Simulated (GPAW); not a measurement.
Planning a run of GPAW 26.7.0 on GaAs (P6_3mc). The input:

```python
import json
import numpy as np
from gpaw.mpi import world
from gpaw.response.g0w0 import G0W0

gw = G0W0('full.gpw',
    filename='gw',
    kpts=[0],
    bands=(6, 10),
    ecut=60,
    nbands=96,
    integrate_gamma='WS',
    ppa=True,
    xc='rALDA',
    fxc_mode='GWG')
gw.calculate()
res = {mode: {k: v for k, v in r.items() if k != 'sigma_eskwn'}
       for mode, r in gw.all_results.items()}

if world.rank == 0:
    with open('result.json', 'w') as f:
        json.dump(res, f, default=lambda x: x.tolist())
```

```sh
mpirun -n 4 gpaw python run.py
```

The stored states that it reads are on a 3×3×2 mesh. The structure is hexagonal, space group P6_3mc (No. 186). The conventional cell has a = 3.994 Å, b = 3.994 Å, c = 6.586 Å, α = 90.00°, β = 90.00°, γ = 120.00°. Ga has 4 As at 2.45 to 2.46 Å nearest. Nearest to As lie 4 Ga at 2.45 to 2.46 Å. Farther neighbours are not listed.

Question: How long will it take on 4 MPI ranks of Arm Neoverse N1, shared host, and how much memory?

It took 70 s; on shared hardware allow 35 s to 2.3 min. Peak host memory was 3.1 GiB.

The screening grows as filled bands × empty bands × pairs of k points, times the square of the screening basis for the matrix.

[Paths, hosts, dates, memory and timing lines, banners, echoed tables and standing remarks are left out of the program output.]

[Logs are printed without paths, hosts, clocks, repeated set-up lines and the standing remarks that a program may print on its own settings, such as how far it seeks lower states.]

[Runs of the session that timed out or met a known fault of the program may be left out.]

[Hosts, paths, dates, database ids (printed as entryN), source tags and the programs' standing remarks are cut or masked in the printed files.]
